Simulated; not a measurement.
# ZrO2 (P2_1/c): the host for defect calculations, part 2 of 2

Aim: the runs on the perfect crystal ZrO2 (P2_1/c) that a defect calculation needs first.

Plane-wave PAW DFT, PBEsol; relaxation of the host's cell and atoms; PAW set soft_1 (the session's first sound run).

So far. Step 3 (Dielectric tensors of the host): The principal values of the electronic dielectric tensor are 5.00, 5.46 and 5.47. The principal values of the static dielectric tensor are 16.87, 21.49 and 23.57.

## (4) Defect free supercell relaxed in its symmetry

This cell, the one that will hold the defects, is built from the relaxed host. Its coarser k-points can move the atoms a little, so it is relaxed from the symmetric sites, as the reference for the test of stability.

This step: plane-wave PAW DFT, PBEsol; relaxation of the defect-free supercell in its symmetry; PAW set soft_1.

System of this step: ZrO2 (P2_1/c). The cell holds 96 atoms: 32 Zr and 64 O. Its edges and angles: a = 10.256 Å, b = 10.422 Å, c = 10.592 Å, α = 90.0°, β = 99.6°, γ = 90.0°.

Contents of pristine.symmetric/input.yaml:

```yaml
crystal:
  lattice:
    - [10.2558220553, 0.0, -0.0142248664]
    - [0.0, 10.4224466592, 0.0]
    - [-1.7534000364, 0.0, 10.4458734424]
  atoms:
    - { symbol: Zr, position: [0.3614241237, 0.4783640314, 0.3952631556] }
    - { symbol: Zr, position: [0.3614241237, 0.2716359686, 0.1452631556] }
    - { symbol: Zr, position: [0.1385758763, 0.2283640314, 0.3547368444] }
    - { symbol: Zr, position: [0.1385758763, 0.0216359686, 0.1047368444] }
    - { symbol: O, position: [0.034988802, 0.0817632702, 0.4206743714] }
    - { symbol: O, position: [0.034988802, 0.1682367298, 0.1706743714] }
    - { symbol: O, position: [0.2756694244, 0.128858986, 0.0102438918] }
    - { symbol: O, position: [0.2243305756, 0.378858986, 0.2397561082] }
    - { symbol: O, position: [0.2756694244, 0.121141014, 0.2602438918] }
    - { symbol: O, position: [0.2243305756, 0.371141014, 0.4897561082] }
    - { symbol: O, position: [0.465011198, 0.3317632702, 0.3293256286] }
    - { symbol: O, position: [0.465011198, 0.4182367298, 0.0793256286] }
    - { symbol: Zr, position: [0.3614241237, 0.4783640314, 0.8952631556] }
    - { symbol: Zr, position: [0.3614241237, 0.2716359686, 0.6452631556] }
    - { symbol: Zr, position: [0.1385758763, 0.2283640314, 0.8547368444] }
    - { symbol: Zr, position: [0.1385758763, 0.0216359686, 0.6047368444] }
    - { symbol: O, position: [0.034988802, 0.0817632702, 0.9206743714] }
    - { symbol: O, position: [0.034988802, 0.1682367298, 0.6706743714] }
    - { symbol: O, position: [0.2756694244, 0.128858986, 0.5102438918] }
    - { symbol: O, position: [0.2243305756, 0.378858986, 0.7397561082] }
    - { symbol: O, position: [0.2756694244, 0.121141014, 0.7602438918] }
    - { symbol: O, position: [0.2243305756, 0.371141014, 0.9897561082] }
    - { symbol: O, position: [0.465011198, 0.3317632702, 0.8293256286] }
    - { symbol: O, position: [0.465011198, 0.4182367298, 0.5793256286] }
    - { symbol: Zr, position: [0.3614241237, 0.9783640314, 0.3952631556] }
    - { symbol: Zr, position: [0.3614241237, 0.7716359687, 0.1452631556] }
    - { symbol: Zr, position: [0.1385758763, 0.7283640313, 0.3547368444] }
    - { symbol: Zr, position: [0.1385758763, 0.5216359686, 0.1047368444] }
    - { symbol: O, position: [0.034988802, 0.5817632702, 0.4206743714] }
    - { symbol: O, position: [0.034988802, 0.6682367298, 0.1706743714] }
[... 60 atom lines left out ...]
    - { symbol: O, position: [0.7756694244, 0.628858986, 0.5102438918] }
    - { symbol: O, position: [0.7243305756, 0.878858986, 0.7397561082] }
    - { symbol: O, position: [0.7756694244, 0.621141014, 0.7602438918] }
    - { symbol: O, position: [0.7243305756, 0.871141014, 0.9897561082] }
    - { symbol: O, position: [0.965011198, 0.8317632702, 0.8293256286] }
    - { symbol: O, position: [0.965011198, 0.9182367298, 0.5793256286] }
basis:
  ecutwfc: 420
  xc_grid: 2
hamiltonian:
  xc: pbesol
  pseudopotentials: { kind: paw, paw: { folder: soft_1 }, xc_functional: pbe }
kpoints:
  mp_grid: { grid: [1, 1, 1] }
scf:
  occupations: { method: fermi_dirac, width: 0.01 }
  max_iter: 100
  lower_state_search: "off"
output:
  forces: true
relax:
  f_tol: 0.015
  max_steps: 60
  escape_saddle: false
checkpoint:
  write: "../pristine.symmetric.run"
  compress: false
  write_wavefunctions: false
  write_every: 100000
```

Run with:

```console
dft run input.yaml --threads 32 --pin off --max-ram 84787MiB --backend cuda --events-out ev --progress --plain --runs-dir out --max-vram 78GiB
```

Numbers of over 12 decimals in the logs are rounded to 6 here.

Output:

```text
[...]
device memory: the entry about to start is reckoned to put 3.7 GiB on a device that reports 182.5 GiB free (of which the cap on the GPU budget leaves the run 78.0 GiB)
GPU FFT provider: cuFFT
GPU libraries: cuBLAS 13.8.1, cuFFT 12.4.0, cuSOLVER 12.3.2
GPU matrix products: emulated (plane waves: as basis.precision tells), large ones in fixed point in workspaces of 1.00 GiB
Crystal: 96 atoms, lattice volume = 1116.307 Å³
Basis set: ecut = 420 eV, 21833 PW (Γ), exchange–correlation on 144×144×144 points (8 copies of the dense FFT grid, shifted against one another)
Bands: 480, of which v1, the nominal top of the filled ones, is band 384 counted from 1 (383 counted from 0)
Symmetry: 32 space group operations
[...]
k-points: 1
[...]
GPU buffer pool allocated for 373248 grid points (all kernels)
GPU transforms: local potential and band sums: pruned to the plane-wave sphere, on 72×72×72
[...]
SCF iter   1: F=—  HF=-168188.908474 eV  |Δ(HF+E_count)|=         —  Δρ=5.21e-2  dr2=2.77e1  Hψ=1729
[...]
SCF iter   9: F=-168185.457626 eV  HF=-168185.457626 eV  |Δ(HF+E_count)|=   1.11e-5  Δρ=4.83e-6  dr2=2.88e-7  Hψ=1438
SCF 1 converged in 9 iterations: F = -168185.457626 eV  dr2 = 2.88e-7
[...]
relax step   1: F+E_penalty+E_count = -168185.45762648 eV  Δ(F+E_penalty+E_count) = +0.000e0 eV  max|allowed force component| = 1.382e-2 eV/Å  Δτ_max = 0.0000 Å  (9 SCF iters, dr2 threshold 5.63e-6 eV, accepted)
[...]
SCF iter   3: F=-168185.457627 eV  HF=-168185.457627 eV  |Δ(HF+E_count)|=   1.15e-7  Δρ=2.13e-6  dr2=4.32e-8  Hψ=1252
SCF 2 converged in 3 iterations: F = -168185.457627 eV  dr2 = 4.32e-8
relax step   2: F+E_penalty+E_count = -168185.45762651 eV  Δ(F+E_penalty+E_count) = -3.577e-8 eV  max|allowed force component| = 1.382e-2 eV/Å  Δτ_max = 0.0000 Å  (3 SCF iters, accepted)
SCF converged after 3 iterations
Free energy (F): -168185.457627 eV
[...]
Internal energy: -168185.457627 eV  (E = F + TS)
E sigma→0 (E₀):  -168185.457627 eV
Fermi energy:    12.244468 eV
[...]
--- Forces (eV/Å), atoms counted from 1 ---
  atom   1  Zr     0.01168069    -0.01381785     0.00983902
  atom   2  Zr     0.01168069     0.01381785     0.00983902
  atom   3  Zr    -0.01168069    -0.01381785    -0.00983902
  atom   4  Zr    -0.01168069     0.01381785    -0.00983902
  atom   5  O      0.00040067    -0.00133446     0.01135797
  atom   6  O      0.00040067     0.00133446     0.01135797
  [... 90 more lines of this table ...]
  max |Σ_I F_I| component: 5.23e-17 eV/Å
--- Relaxed structure (2 steps of the walk, 2 accepted, 0 SCFs on fresh bases) ---
  F+E_penalty+E_count = -168185.45762651 eV   max|allowed force component| = 1.382e-2 eV/Å
  atoms:
    - { symbol: Zr, position: [0.3614241237, 0.478364, 0.395263] }
    - { symbol: Zr, position: [0.3614241237, 0.271636, 0.1452631556] }
    - { symbol: Zr, position: [0.1385758763, 0.228364, 0.354737] }
    - { symbol: Zr, position: [0.1385758763, 0.021636, 0.1047368444] }
    - { symbol: O, position: [0.034989, 0.081763, 0.420674] }
    - { symbol: O, position: [0.034988802, 0.1682367298, 0.1706743714] }
  [... 90 more lines of this table ...]
```

It took 1.3 s on 1 × NVIDIA GB200 with 32 threads of Arm Neoverse V2, shared host; peak memory 1.1 GiB.

No atom moved by 0.005 Å in the relaxation.

## (5) Defect free supercell relaxed from displaced atoms

This step: plane-wave PAW DFT, PBEsol; relaxation of the defect-free supercell from random displacements, a test of the host's stability; PAW set soft_1.

pristine.rattled/input.yaml, as its differences from pristine.symmetric/input.yaml of step 4:

```diff
@@ -59,6 +59,6 @@
   f_tol: 0.015
-  max_steps: 60
-  escape_saddle: false
+  max_steps: 120
+  random_displacement: { amplitude: 0.06, seed: 350 }
 checkpoint:
-  write: "../pristine.symmetric.run"
+  write: "../pristine.rattled.run"
   compress: false
```

Output:

```text
[...]
Crystal: 96 atoms, lattice volume = 1116.307 Å³
Basis set: ecut = 420 eV, 21833 PW (Γ), exchange–correlation on 144×144×144 points (8 copies of the dense FFT grid, shifted against one another)
Bands: 480, of which v1, the nominal top of the filled ones, is band 384 counted from 1 (383 counted from 0)
Symmetry: 1 space group operations
k-points: 1
[...]
SCF iter   1: F=—  HF=-168186.678206 eV  |Δ(HF+E_count)|=         —  Δρ=5.28e-2  dr2=2.86e1  Hψ=1724
[...]
SCF iter   2: F=—  HF=-168184.019581 eV  |Δ(HF+E_count)|=    2.66e0  Δρ=3.09e-2  dr2=9.24e0  Hψ=556
[...]
SCF iter  10: F=-168182.851876 eV  HF=-168182.851875 eV  |Δ(HF+E_count)|=   8.46e-8  Δρ=6.27e-6  dr2=4.36e-7  Hψ=1252
SCF 1 converged in 10 iterations: F = -168182.851876 eV  dr2 = 4.36e-7
[...]
relax step   1: F+E_penalty+E_count = -168182.85187550 eV  Δ(F+E_penalty+E_count) = +0.000e0 eV  max|allowed force component| = 1.845e0 eV/Å  Δτ_max = 0.0000 Å  (10 SCF iters, dr2 threshold 5.63e-6 eV, accepted)
[...]
relax step   2: F+E_penalty+E_count = -168184.58909437 eV  Δ(F+E_penalty+E_count) = -1.737e0 eV  max|allowed force component| = 9.550e-1 eV/Å  Δτ_max = 0.1264 Å  (6 SCF iters, dr2 threshold 1.00e-4 eV, accepted)
relax step   3: F+E_penalty+E_count = -168185.45509900 eV  Δ(F+E_penalty+E_count) = -8.660e-1 eV  max|allowed force component| = 3.978e-2 eV/Å  Δτ_max = 0.0885 Å  (6 SCF iters, dr2 threshold 5.70e-5 eV, accepted)
relax step   4: F+E_penalty+E_count = -168185.45511540 eV  Δ(F+E_penalty+E_count) = -1.639e-5 eV  max|allowed force component| = 3.979e-2 eV/Å  Δτ_max = 0.0000 Å  (4 SCF iters, accepted)
[...]
SCF iter   1: F=—  HF=-168185.455124 eV  |Δ(HF+E_count)|=         —  Δρ=8.07e-4  dr2=4.49e-3  Hψ=818
[...]
SCF iter   2: F=—  HF=-168185.454826 eV  |Δ(HF+E_count)|=   2.98e-4  Δρ=4.62e-4  dr2=1.53e-3  Hψ=552
[...]
SCF iter   7: F=-168185.458815 eV  HF=-168185.458815 eV  |Δ(HF+E_count)|=   2.45e-8  Δρ=2.43e-6  dr2=5.47e-8  Hψ=1309
SCF 5 converged in 7 iterations: F = -168185.458815 eV  dr2 = 5.47e-8
[...]
relax step   5: F+E_penalty+E_count = -168185.45881477 eV  Δ(F+E_penalty+E_count) = -3.699e-3 eV  max|allowed force component| = 4.776e-3 eV/Å  Δτ_max = 0.0174 Å  (7 SCF iters, accepted)
SCF converged after 7 iterations
Free energy (F): -168185.458815 eV
[...]
Internal energy: -168185.458815 eV  (E = F + TS)
E sigma→0 (E₀):  -168185.458815 eV
Fermi energy:    12.244597 eV
[...]
--- Forces (eV/Å), atoms counted from 1 ---
  atom   1  Zr    -0.00293615    -0.00284622     0.00340096
  atom   2  Zr    -0.00361388     0.00268768     0.00034941
  atom   3  Zr     0.00287657    -0.00233130    -0.00011892
  atom   4  Zr     0.00412674     0.00181674     0.00037795
  atom   5  O      0.00164676     0.00172805    -0.00167953
  atom   6  O      0.00104694    -0.00265634    -0.00249841
  [... 90 more lines of this table ...]
  max |Σ_I F_I| component: 2.50e-5 eV/Å
--- Relaxed structure (5 steps of the walk, 5 accepted, 0 SCFs on fresh bases) ---
  F+E_penalty+E_count = -168185.45881477 eV   max|allowed force component| = 4.776e-3 eV/Å
  atoms:
    - { symbol: Zr, position: [0.361704, 0.478862, 0.395377] }
    - { symbol: Zr, position: [0.361712, 0.272382, 0.145398] }
    - { symbol: Zr, position: [0.138788, 0.228857, 0.354864] }
    - { symbol: Zr, position: [0.138793, 0.022389, 0.104868] }
    - { symbol: O, position: [0.035040, 0.082785, 0.421251] }
    - { symbol: O, position: [0.035045, 0.168472, 0.171248] }
  [... 90 more lines of this table ...]
```

The job ended after 3.1 s (1 × NVIDIA GB200 with 32 threads; peak memory 1.2 GiB; 12 s of CPU time).

The steps of the relaxation:

| step | energy less that of the first step (eV) | largest force component (eV/Å) |
| --- | --- | --- |
| 1 | 0.0000 | 1.8449 |
| 2 | -1.7372 | 0.9550 |
| 3 | -2.6032 | 0.0398 |
| 4 | -2.6032 | 0.0398 |
| 5 | -2.6069 | 0.0048 |

The relaxation ends 27 meV an atom lower than the displaced start, with a largest force component of 0.0048 eV/Å.

## (6) Host on a dense mesh

This step: plane-wave PAW DFT, PBEsol; single point of the defect-free host, a test of the k-point sampling; PAW set soft_1.

System of this step: ZrO2 (P2_1/c). It takes space group P2_1/c (No. 14, monoclinic). Conventional cell: a = 5.128 Å, b = 5.211 Å, c = 5.296 Å, α = 90.00°, β = 99.61°, γ = 90.00°. Nearest to Zr lie 7 O at 2.05 to 2.25 Å. O has 3 Zr at 2.05 to 2.15 Å nearest. Nearest to O lie 4 Zr at 2.15 to 2.25 Å. Farther neighbours and most contacts between anions are not listed.

Contents of dense/input.yaml:

```yaml
crystal:
  lattice:
    - [5.1279110277, 0.0, -0.0071124332]
    - [0.0, 5.2112233296, 0.0]
    - [-0.8767000182, 0.0, 5.2229367212]
  atoms:
    - { symbol: Zr, position: [0.7228482474, 0.9567280627, 0.7905263111] }
    - { symbol: Zr, position: [0.7228482474, 0.5432719373, 0.2905263111] }
    - { symbol: Zr, position: [0.2771517526, 0.4567280627, 0.7094736889] }
    - { symbol: Zr, position: [0.2771517526, 0.0432719373, 0.2094736889] }
    - { symbol: O, position: [0.0699776041, 0.1635265403, 0.8413487427] }
    - { symbol: O, position: [0.0699776041, 0.3364734597, 0.3413487427] }
    - { symbol: O, position: [0.5513388487, 0.257717972, 0.0204877835] }
    - { symbol: O, position: [0.4486611513, 0.757717972, 0.4795122165] }
    - { symbol: O, position: [0.5513388487, 0.242282028, 0.5204877835] }
    - { symbol: O, position: [0.4486611513, 0.742282028, 0.9795122165] }
    - { symbol: O, position: [0.9300223959, 0.6635265403, 0.6586512573] }
    - { symbol: O, position: [0.9300223959, 0.8364734597, 0.1586512573] }
basis:
  ecutwfc: 420
  xc_grid: 2
hamiltonian:
  xc: pbesol
  pseudopotentials: { kind: paw, paw: { folder: soft_1 }, xc_functional: pbe }
kpoints:
  mp_grid: { grid: [6, 6, 6] }
scf:
  occupations: { method: fermi_dirac, width: 0.01 }
  max_iter: 100
  lower_state_search: "off"
checkpoint:
  write: "../dense.run"
  compress: false
  write_wavefunctions: false
  write_every: 100000
```

Run with:

```console
dft run input.yaml --threads 32 --pin off --max-ram 84787MiB --backend cpu --events-out ev --progress --plain --runs-dir out
```

Output:

```text
[...]
Crystal: 12 atoms, lattice volume = 139.538 Å³
Basis set: ecut = 420 eV, 2735 PW (Γ), exchange–correlation on 72×72×72 points (8 copies of the dense FFT grid, shifted against one another)
Bands: 60, of which v1, the nominal top of the filled ones, is band 48 counted from 1 (47 counted from 0)
Symmetry: 4 space group operations
[...]
k-points: 80 of 216
[...]
SCF iter   1: F=—  HF=-21023.645847 eV  |Δ(HF+E_count)|=         —  Δρ=5.20e-2  dr2=3.43e0  Hψ=17926
[...]
SCF iter   9: F=-21023.217648 eV  HF=-21023.217648 eV  |Δ(HF+E_count)|=   1.49e-6  Δρ=4.72e-6  dr2=3.66e-8  Hψ=13340
SCF 1 converged in 9 iterations: F = -21023.217648 eV  dr2 = 3.66e-8
[...]
SCF converged after 9 iterations
Free energy (F): -21023.217648 eV
[...]
Internal energy: -21023.217648 eV  (E = F + TS)
E sigma→0 (E₀):  -21023.217648 eV
Fermi energy:    12.242506 eV
[...]
```

The job ended after 2 s (32 threads; peak memory 1.4 GiB).

## (7) Defect free supercell at the zone centre

The supercell is run at the zone centre, to see how far that sampling misses the dense mesh.

System of this step: ZrO2 (P2_1/c). The cell holds 96 atoms: 32 Zr and 64 O. Cell: a = 10.256 Å, b = 10.422 Å, c = 10.592 Å, α = 90.0°, β = 99.6°, γ = 90.0°.

pristine.sampling_gamma/input.yaml, as its differences from pristine.rattled/input.yaml of step 5:

```diff
@@ -55,10 +55,4 @@
   lower_state_search: "off"
-output:
-  forces: true
-relax:
-  f_tol: 0.015
-  max_steps: 120
-  random_displacement: { amplitude: 0.06, seed: 350 }
 checkpoint:
-  write: "../pristine.rattled.run"
+  write: "../pristine.sampling_gamma.run"
   compress: false
```

Run with:

```console
dft run input.yaml --threads 32 --pin off --max-ram 84787MiB --backend cuda --events-out ev --progress --plain --runs-dir out --max-vram 78GiB
```

Output:

```text
[...]
GPU FFT provider: cuFFT
GPU libraries: cuBLAS 13.8.1, cuFFT 12.4.0, cuSOLVER 12.3.2
[...]
Crystal: 96 atoms, lattice volume = 1116.307 Å³
Basis set: ecut = 420 eV, 21833 PW (Γ), exchange–correlation on 144×144×144 points (8 copies of the dense FFT grid, shifted against one another)
Bands: 480, of which v1, the nominal top of the filled ones, is band 384 counted from 1 (383 counted from 0)
Symmetry: 32 space group operations
[...]
k-points: 1
[...]
GPU buffer pool allocated for 373248 grid points (all kernels)
[...]
SCF iter   1: F=—  HF=-168188.908445 eV  |Δ(HF+E_count)|=         —  Δρ=5.21e-2  dr2=2.77e1  Hψ=1729
[...]
SCF iter  10: F=-168185.457627 eV  HF=-168185.457627 eV  |Δ(HF+E_count)|=   2.63e-7  Δρ=8.49e-7  dr2=8.38e-9  Hψ=1173
SCF 1 converged in 10 iterations: F = -168185.457627 eV  dr2 = 8.38e-9
[...]
SCF converged after 10 iterations
Free energy (F): -168185.457627 eV
[...]
Internal energy: -168185.457627 eV  (E = F + TS)
E sigma→0 (E₀):  -168185.457627 eV
Fermi energy:    12.244466 eV
[...]
```

Wall time 1.5 s (1 × NVIDIA GB200 with 32 threads); peak memory 1 GiB.

## (8) Results

```yaml
primitive_cell_vectors_lengths: 5.128, 5.211, 5.296 Å
electronic_dielectric_constant: principal values (5.00, 5.46, 5.47)
static_dielectric_constant: principal values (16.87, 21.49, 23.57)
gap_on_the_k_mesh_of_the_response_run_pbesol: 3.63 eV
supercell_relaxed_in_its_symmetry_less_the_displaced_and_relaxed_one: 0.001 eV
energy_an_atom_at_the_zone_centre_alone_less_that_on_the_dense_mesh: 0.003 eV
```

What this shows: Step 5: The energy fell by 2.607 eV from the randomly displaced start; against the sites as typed, O59 ends farthest off, by 0.01 Å, once the mean shift is taken out. The displaced cell ends within 0.01 eV of the symmetric one relaxed in its symmetry, so no lower structure shows in this supercell. The k-mesh can miss the band edges, so this gap is an upper bound at this level. All at zero temperature.

[Logs are printed without paths, hosts, clocks, repeated set-up lines and the standing remarks that a program may print on its own settings, such as how far it seeks lower states.]

[Hosts, paths, dates, database ids (printed as entryN), source tags and the programs' standing remarks are cut or masked in the printed files.]

[Runs of the host that timed out are not shown.]

[For some hosts the program warned that the k-mesh of the response run may be too coarse for force constants and the static dielectric constant; such warnings are not always shown.]
